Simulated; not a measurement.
## BaTiO3: deformation potentials from strained cells

Aim: how do the band edges of BaTiO3 move and split under small strains? The cell was relaxed beforehand at this level; its volume lies 2.7 % under that of the starting entry.

Program: an electronic-structure code. Level of theory: DFT PBEsol, scalar-relativistic, plane waves, PAW; PAW set soft_1. Results are calculated unless marked as measured.

## 1. Set-up

It takes space group Pm-3m (No. 221, cubic). Conventional cell: a = 3.970 Å, b = 3.970 Å, c = 3.970 Å, α = 90.00°, β = 90.00°, γ = 90.00°. Nearest to Ba lie 12 O at 2.81 Å. Nearest to Ti lie 6 O at 1.99 Å. O has 2 Ti at 1.99 Å and 4 Ba at 2.81 Å nearest. Farther neighbours and most contacts between anions are not listed.

## 2. Tight relaxation

The runs that follow take small differences, which need a base closer to rest than an ordinary relaxation gives.

input.yaml

```yaml
crystal:
  lattice:
    - [3.9700537173, 0.0, 0.0]
    - [0.0, 3.9700537173, 0.0]
    - [0.0, 0.0, 3.9700537173]
  atoms:
    - { symbol: Ba, position: [0.5, 0.5, 0.5] }
    - { symbol: Ti, position: [0.0, 0.0, 0.0] }
    - { symbol: O, position: [0.5, 0.0, 0.0] }
    - { symbol: O, position: [0.0, 0.5, 0.0] }
    - { symbol: O, position: [0.0, 0.0, 0.5] }
kpoints:
  mp_grid: { grid: [6, 6, 6] }
hamiltonian:
  xc: pbesol
  pseudopotentials: { kind: paw, paw: { folder: soft_1 }, xc_functional: pbe }
scf:
  occupations: { method: fixed }
output:
  forces: true
  stress: true
  eigenvalues: true
basis:
  ecutwfc: 600.0
relax:
  adjacent_minimum: "off"
  f_tol: 0.001
  max_steps: 60
  cell: { stress_tol: 0.01 }
```

Run with:

```console
dft run input.yaml --threads 4 --pin off --max-ram 10240MiB --backend cpu --events-out ev --progress --plain --runs-dir out
```

Numbers of over 12 decimals in the logs are rounded to 6 here.

Output:

```text
Engine: dft, aarch64-unknown-linux-gnu
Pseudopotentials: kind: paw
Pseudopotential: Ba, paw, valence charge 10, recommended cutoff 420 eV (normal), soft_1/Ba.paw
Pseudopotential: Ti, paw, valence charge 12, recommended cutoff 420 eV (normal), soft_1/Ti.paw
Pseudopotential: O, paw, valence charge 6, recommended cutoff 420 eV (normal), soft_1/O.paw
Functional definition: PBEsol
[...]
F+E_penalty+E_count = -10027.63781339 eV   max|allowed force component| = 2.248e-30 eV/Å   (the final SCF, on the basis selected at the relaxed cell)
  cell:  # Å, volume = 62.5675 Å³
    - [3.969930, 0, 0.0]
    - [0, 3.969930, 0.0]
    - [0.0, 0.0, 3.969930]
  atoms:
    - { symbol: Ba, position: [0.5, 0.5, 0.5] }
    - { symbol: Ti, position: [0, 0, 0] }
    - { symbol: O, position: [0.5, 0, 0] }
    - { symbol: O, position: [0, 0.5, 0] }
    - { symbol: O, position: [0, 0, 0.5] }
[key lines of the parts left out:]
SCF converged after 8 iterations
Free energy (F): -10027.637813 eV
Fermi energy:    10.473272 eV
P = ⅓ Tr σ = 0.0008 GPa (0.008 kbar)
```

Run time: 5.2 s. Hardware: 4 threads of Arm Neoverse N1, shared host; peak memory 0.44 GiB.

Little changed from the start: no atom moved by 0.005 Å and no cell edge by 0.1 %.

This step gave:

```
free energy                         : -10027.6378 eV
pressure                            : 7.92e-4 GPa
energy per atom                     : -2005.5276 eV
volume per atom                     : 12.51 Å³/atom
VBM k                               : -0.5, -0.5, -0.5
CBM k                               : 0, 0, 0
gap on the ground-state mesh        : 1.820 eV
direct gap on the ground-state mesh : 1.890 eV
```

## 3. Curvature at the band edges

The curvature is taken from levels at small steps around each extremum, in 13 directions and at two step lengths.

input.yaml

```yaml
crystal:
  lattice:
    - [3.9699304381, 0.0, 0.0]
    - [0.0, 3.9699304381, 0.0]
    - [0.0, 0.0, 3.9699304381]
  atoms:
    - { symbol: Ba, position: [0.5, 0.5, 0.5] }
    - { symbol: Ti, position: [0.0, 0.0, 0.0] }
    - { symbol: O, position: [0.5, 0.0, 0.0] }
    - { symbol: O, position: [0.0, 0.5, 0.0] }
    - { symbol: O, position: [0.0, 0.0, 0.5] }
kpoints:
  mp_grid: { grid: [6, 6, 6] }
hamiltonian:
  xc: pbesol
  pseudopotentials: { kind: paw, paw: { folder: soft_1 }, xc_functional: pbe }
scf:
  occupations: { method: gaussian, width: 0.01 }
  n_extra_bands: 11
output:
  eigenvalues: true
  eigenstates:
    kpoints:
      - [0.0, 0.0, 0.0]
      - [0.005054672, 0.0, 0.0]
      - [0.0, 0.005054672, 0.0]
      - [0.0, 0.0, 0.005054672]
      - [0.003574193, 0.003574193, 0.0]
      - [0.003574193, -0.003574193, 0.0]
      - [0.003574193, 0.0, 0.003574193]
      - [0.003574193, 0.0, -0.003574193]
      [... 151 more points cut here ...]
basis:
  ecutwfc: 600.0
checkpoint:
  read: start.run
  write: ck
  compress: false
  write_wavefunctions: false
  write_every: 100000
```

Output:

```text
Warning: checkpoint.read: basis.xc_grid differs: saved 2, current 1 (points along each axis for each point of the dense box; where the key is left out runs that use forces, runs that use the stress, dielectric runs by a finite field, finite-displacement phonons, runs of phonons.displacement_patterns under a GGA or a meta-GGA, phonons by method: dfpt, dielectric runs by the response, runs on support functions, runs on [...]
[...]
--- Band table (eV; the first three rows and the last of 20) ---
  k-point 0: bands = [... 16 lower, 9.3064, 10.4027, 10.4027, 10.4027, 12.2930, 12.2930, 12.2930, 14.6537, ... 7 higher]
  k-point 1: bands = [... 16 lower, 9.0753, 9.7511, 10.2081, 10.2081, 12.3273, 12.8419, 12.8419, 14.6564, ... 7 higher]
  k-point 2: bands = [... 16 lower, 8.6992, 8.8618, 9.9229, 9.9229, 12.3979, 13.7326, 13.7326, 14.6597, ... 7 higher]
  k-point 19: bands = [... 16 lower, 8.1427, 10.4733, 10.4733, 10.4733, 14.8541, 14.8541, 14.8541, 17.3421, ... 7 higher]
[key lines of the parts left out:]
SCF converged after 6 iterations
Free energy (F): -10027.637863 eV
Fermi energy:    11.383162 eV
```

Wall time 10 s (4 threads); peak memory 0.52 GiB.

Numbers from this step:

* free energy: -10027.6379 eV
* gap: 1.820 eV
* least direct gap at the extrema: 1.890 eV

Principal masses from central differences at 0.008 and 0.03 1/Å; none where several bands meet, where no mass tensor could be fitted or where the gap at the point is too small for a parabola. Band extrema:

```
      band  point    k1    k2    k3  valleys in the zone  degeneracy  E - E_VBM (eV)  direct gap there (eV)  m1 (m_e)  m2 (m_e)  m3 (m_e)  DOS mass of one valley (m_e)  conductivity mass (m_e)  non-parabolicity (1/eV)
conduction      Γ     0     0     0                    1           3            1.82                   1.89         -         -         -                             -                        -                        -
   valence      R  -0.5  -0.5  -0.5                    1           3               0                  4.381         -         -         -                             -                        -                        -
   valence      Γ     0     0     0                    1           3         -0.0706                   1.89         -         -         -                             -                        -                        -
```

The refined gap is 1.820 eV, within a few meV of the value on the ground-state mesh. The valence top is threefold here, which spin–orbit coupling would split.

## 4. Strained cell: uniform, +0.5 %

Uniform scaling of the cell gives the volume potentials and the stiffness against it.

The cell differs from the one that the last finished run ended in (a 3.970 → 3.990 Å, b 3.970 → 3.990 Å, c 3.970 → 3.990 Å).

input.yaml, the sections that differ from step 3:

```yaml
crystal:
  lattice:
    - [3.9897800903, 0.0, 0.0]
    - [0.0, 3.9897800903, 0.0]
    - [0.0, 0.0, 3.9897800903]
  atoms:
    - { symbol: Ba, position: [0.5, 0.5, 0.5] }
    - { symbol: Ti, position: [0.0, 0.0, 0.0] }
    - { symbol: O, position: [0.5, 0.0, 0.0] }
    - { symbol: O, position: [0.0, 0.5, 0.0] }
    - { symbol: O, position: [0.0, 0.0, 0.5] }
scf:
  occupations: { method: gaussian, width: 0.01 }
  n_extra_bands: 9
output:
  forces: true
  stress: true
  eigenvalues: true
  eigenstates: { kpoints: [[0.0, 0.0, 0.0], [0.5, 0.5, 0.5]] }
  write_potential: true
  volumetric_format: npy
# kpoints, hamiltonian, basis: as in step 3
# checkpoint: removed
```

Output:

```text
[...]
Crystal: 5 atoms, lattice volume = 63.511 Å³
Basis set: ecut = 600 eV, 2103 PW (Γ), exchange–correlation on 64×64×64 points (8 copies of the dense FFT grid, shifted against one another)
Bands: 29, of which v1, the nominal top of the filled ones, is band 20 counted from 1 (19 counted from 0)
Symmetry: 48 space group operations
[...]
k-points: 20 of 216
[...]
k-point 0: bands = [... 16 lower, 9.1179, 10.1715, 10.1715, 10.1715, 12.0484, 12.0484, 12.0484, 14.3332, ... 5 higher]
  k-point 1: bands = [... 16 lower, 8.8924, 9.5293, 9.9811, 9.9811, 12.0814, 12.5842, 12.5842, 14.3351, ... 5 higher]
  k-point 2: bands = [... 16 lower, 8.5061, 8.6549, 9.7028, 9.7028, 12.1496, 13.4523, 13.4523, 14.3378, ... 5 higher]
  k-point 19: bands = [... 16 lower, 7.9164, 10.2595, 10.2595, 10.2595, 14.5436, 14.5436, 14.5436, 17.0560, ... 5 higher]
[key lines of the parts left out:]
SCF converged after 7 iterations
Free energy (F): -10027.630030 eV
Fermi energy:    11.153948 eV
P = ⅓ Tr σ = -2.6073 GPa (-26.073 kbar)
```

Elapsed: 2.5 s, on 4 threads; peak memory 0.43 GiB.

From the run's Fermi level; bands 1 to 20 are filled. Levels at the listed points:

```
 k1   k2   k3  band 18 (eV)  band 19 (eV)  band 20 (eV)  band 21 (eV)  band 22 (eV)  band 23 (eV)
  0    0    0       -0.9825       -0.9825       -0.9825        0.8945        0.8945        0.8945
0.5  0.5  0.5       -0.8945       -0.8945       -0.8945          3.39          3.39          3.39
```

The pressure is -2.61 GPa.

The run ends at a pressure of -2.61 GPa.

## 5. Strained cell: uniform, -0.5 %

The opposite sign, so that central differences cancel the even orders.

The cell differs from the one that the last finished run ended in (a 3.990 → 3.950 Å, b 3.990 → 3.950 Å, c 3.990 → 3.950 Å).

input.yaml, as its differences from that of step 4:

```diff
@@ -2,5 +2,5 @@
   lattice:
-    - [3.9897800903, 0.0, 0.0]
-    - [0.0, 3.9897800903, 0.0]
-    - [0.0, 0.0, 3.9897800903]
+    - [3.950080786, 0.0, 0.0]
+    - [0.0, 3.950080786, 0.0]
+    - [0.0, 0.0, 3.950080786]
   atoms:
```

Output:

```text
[...]
Crystal: 5 atoms, lattice volume = 61.634 Å³
Basis set: ecut = 600 eV, 2103 PW (Γ), exchange–correlation on 64×64×64 points (8 copies of the dense FFT grid, shifted against one another)
Bands: 29, of which v1, the nominal top of the filled ones, is band 20 counted from 1 (19 counted from 0)
Symmetry: 48 space group operations
[...]
k-points: 20 of 216
[...]
k-point 0: bands = [... 16 lower, 9.4984, 10.6391, 10.6391, 10.6391, 12.5416, 12.5416, 12.5416, 14.9801, ... 5 higher]
  k-point 1: bands = [... 16 lower, 9.2614, 9.9780, 10.4401, 10.4401, 12.5771, 13.1039, 13.1039, 14.9841, ... 5 higher]
  k-point 2: bands = [... 16 lower, 8.8969, 9.0734, 10.1478, 10.1478, 12.6503, 14.0180, 14.0180, 14.9882, ... 5 higher]
  k-point 19: bands = [... 16 lower, 8.3756, 10.6912, 10.6912, 10.6912, 15.1707, 15.1707, 15.1707, 17.6338, ... 5 higher]
[key lines of the parts left out:]
SCF converged after 7 iterations
Free energy (F): -10027.629735 eV
Fermi energy:    11.616412 eV
P = ⅓ Tr σ = 2.8061 GPa (28.061 kbar)
```

Run time: 2.5 s. Hardware: 4 threads; peak memory 0.43 GiB.

From the run's Fermi level; bands 1 to 20 are filled. Levels at the listed points:

```
 k1   k2   k3  band 18 (eV)  band 19 (eV)  band 20 (eV)  band 21 (eV)  band 22 (eV)  band 23 (eV)
  0    0    0       -0.9774       -0.9774       -0.9774        0.9252        0.9252        0.9252
0.5  0.5  0.5       -0.9252       -0.9252       -0.9252         3.554         3.554         3.554
```

The pressure is 2.81 GPa.

The run ends at a pressure of 2.81 GPa.

## 6. Strained cell: along z, +0.5 %

A stretch along z lowers the symmetry: it can split degenerate edges and shift valleys on the z axis against those on x and y.

The cell differs from the one that the last finished run ended in (a 3.950 → 3.970 Å, b 3.950 → 3.970 Å, c 3.950 → 3.990 Å).

input.yaml, as its differences from that of step 5:

```diff
@@ -2,5 +2,5 @@
   lattice:
-    - [3.950080786, 0.0, 0.0]
-    - [0.0, 3.950080786, 0.0]
-    - [0.0, 0.0, 3.950080786]
+    - [3.9699304381, 0.0, 0.0]
+    - [0.0, 3.9699304381, 0.0]
+    - [0.0, 0.0, 3.9897800903]
   atoms:
```

Output:

```text
[...]
Crystal: 5 atoms, lattice volume = 62.880 Å³
Basis set: ecut = 600 eV, 2103 PW (Γ), exchange–correlation on 64×64×64 points (8 copies of the dense FFT grid, shifted against one another)
Bands: 29, of which v1, the nominal top of the filled ones, is band 20 counted from 1 (19 counted from 0)
Symmetry: 16 space group operations
[...]
k-points: 40 of 216
[...]
k-point 0: bands = [... 16 lower, 9.2493, 10.3209, 10.3274, 10.3274, 12.2081, 12.2081, 12.2173, 14.5275, ... 5 higher]
  k-point 1: bands = [... 16 lower, 9.0066, 9.6713, 10.1355, 10.1355, 12.2502, 12.7441, 12.7441, 14.5678, ... 5 higher]
  k-point 2: bands = [... 16 lower, 8.6672, 8.7827, 9.8534, 9.8534, 12.3180, 13.6150, 13.6150, 14.5710, ... 5 higher]
  k-point 39: bands = [... 16 lower, 8.0826, 10.3976, 10.3976, 10.4103, 14.7426, 14.7426, 14.7659, 17.2365, ... 5 higher]
[key lines of the parts left out:]
SCF converged after 7 iterations
Free energy (F): -10027.636281 eV
Fermi energy:    11.309223 eV
P = ⅓ Tr σ = -0.8819 GPa (-8.819 kbar)
```

It took 4.4 s on 4 threads; peak memory 0.47 GiB.

From the run's Fermi level; bands 1 to 20 are filled. Levels at the listed points:

```
 k1   k2   k3  band 18 (eV)  band 19 (eV)  band 20 (eV)  band 21 (eV)  band 22 (eV)  band 23 (eV)
  0    0    0       -0.9884       -0.9819       -0.9819        0.8989        0.8989         0.908
0.5  0.5  0.5       -0.9116       -0.9116       -0.8989         3.433         3.433         3.457
```

At this level the gap is 1.80 eV on the k-mesh of the self-consistent run, which can miss the band edges.

## 7. Strained cell: along z, -0.5 %

The same strain reversed: the difference of the two runs gives the linear term.

The cell differs from the one that the last finished run ended in (c 3.990 → 3.950 Å).

input.yaml, as its differences from that of step 6:

```diff
@@ -4,3 +4,3 @@
     - [0.0, 3.9699304381, 0.0]
-    - [0.0, 0.0, 3.9897800903]
+    - [0.0, 0.0, 3.950080786]
   atoms:
```

Output:

```text
[...]
Crystal: 5 atoms, lattice volume = 62.255 Å³
Basis set: ecut = 600 eV, 2103 PW (Γ), exchange–correlation on 64×64×64 points (8 copies of the dense FFT grid, shifted against one another)
Bands: 29, of which v1, the nominal top of the filled ones, is band 20 counted from 1 (19 counted from 0)
Symmetry: 16 space group operations
[...]
k-points: 40 of 216
[...]
k-point 0: bands = [... 16 lower, 9.3818, 10.4788, 10.4788, 10.4855, 12.3693, 12.3787, 12.3787, 14.7432, ... 5 higher]
  k-point 1: bands = [... 16 lower, 9.1447, 9.8318, 10.2814, 10.2814, 12.4049, 12.9407, 12.9407, 14.7460, ... 5 higher]
  k-point 2: bands = [... 16 lower, 8.7354, 8.9415, 9.9929, 9.9929, 12.4785, 13.8517, 13.8517, 14.7495, ... 5 higher]
  k-point 39: bands = [... 16 lower, 8.2532, 10.5368, 10.5503, 10.5503, 14.9433, 14.9674, 14.9674, 17.4195, ... 5 higher]
[key lines of the parts left out:]
SCF converged after 7 iterations
Free energy (F): -10027.636224 eV
Fermi energy:    11.459819 eV
P = ⅓ Tr σ = 0.9217 GPa (9.217 kbar)
```

Run time: 4.3 s. Hardware: 4 threads; peak memory 0.46 GiB; 16 s of CPU time.

From the run's Fermi level; bands 1 to 20 are filled. Levels at the listed points:

```
 k1   k2   k3  band 18 (eV)  band 19 (eV)  band 20 (eV)  band 21 (eV)  band 22 (eV)  band 23 (eV)
  0    0    0        -0.981        -0.981       -0.9743        0.9095        0.9189        0.9189
0.5  0.5  0.5       -0.9231       -0.9095       -0.9095         3.483         3.508         3.508
```

The run ends at a pressure of 0.92 GPa.

## 8. Strained cell: shear along [111], +0.5 %

A shear along [111] gives the trigonal potential and C44.

The cell differs from the one that the last finished run ended in (c 3.950 → 3.970 Å, α 90.0 → 89.4°, β 90.0 → 89.4°, γ 90.0 → 89.4°).

input.yaml, as its differences from that of step 7:

```diff
@@ -2,5 +2,5 @@
   lattice:
-    - [3.9699304381, 0.0, 0.0]
-    - [0.0, 3.9699304381, 0.0]
-    - [0.0, 0.0, 3.950080786]
+    - [3.9699304381, 0.0198496522, 0.0198496522]
+    - [0.0198496522, 3.9699304381, 0.0198496522]
+    - [0.0198496522, 0.0198496522, 3.9699304381]
   atoms:
```

Output:

```text
[...]
Crystal: 5 atoms, lattice volume = 62.563 Å³
Basis set: ecut = 600 eV, 2103 PW (Γ), exchange–correlation on 64×64×64 points (8 copies of the dense FFT grid, shifted against one another)
Bands: 29, of which v1, the nominal top of the filled ones, is band 20 counted from 1 (19 counted from 0)
Symmetry: 12 space group operations
[...]
k-points: 32 of 216
[...]
k-point 0: bands = [... 16 lower, 9.3425, 10.3431, 10.4357, 10.4357, 12.2746, 12.2746, 12.3284, 14.6543, ... 5 higher]
  k-point 1: bands = [... 16 lower, 9.0836, 9.7512, 10.1761, 10.2465, 12.3261, 12.8261, 12.8579, 14.6569, ... 5 higher]
  k-point 2: bands = [... 16 lower, 8.7279, 8.8665, 9.8807, 9.9684, 12.3982, 13.7215, 13.7435, 14.6604, ... 5 higher]
  k-point 31: bands = [... 16 lower, 8.1756, 10.4558, 10.4858, 10.4858, 14.8433, 14.8433, 14.8748, 17.3061, ... 5 higher]
[key lines of the parts left out:]
SCF converged after 7 iterations
Free energy (F): -10027.630488 eV
Fermi energy:    11.380202 eV
P = ⅓ Tr σ = 0.0304 GPa (0.304 kbar)
```

It took 3.5 s on 4 threads; peak memory 0.45 GiB.

From the run's Fermi level; bands 1 to 20 are filled. Levels at the listed points:

```
 k1   k2   k3  band 18 (eV)  band 19 (eV)  band 20 (eV)  band 21 (eV)  band 22 (eV)  band 23 (eV)
  0    0    0        -1.037       -0.9445       -0.9445        0.8944        0.8944        0.9482
0.5  0.5  0.5       -0.9244       -0.8944       -0.8944         3.463         3.463         3.495
```

The run ends at a pressure of 0.03 GPa.

(Continued in part 2 of 2.)

[Launcher and loader lines and one remark on files are left out of these logs.]

[Logs are printed without paths, hosts, clocks, repeated set-up lines and the standing remarks that a program may print on its own settings, such as how far it seeks lower states.]

[Hosts, paths, dates, database ids (printed as entryN), source tags and the programs' standing remarks are cut or masked in the printed files.]
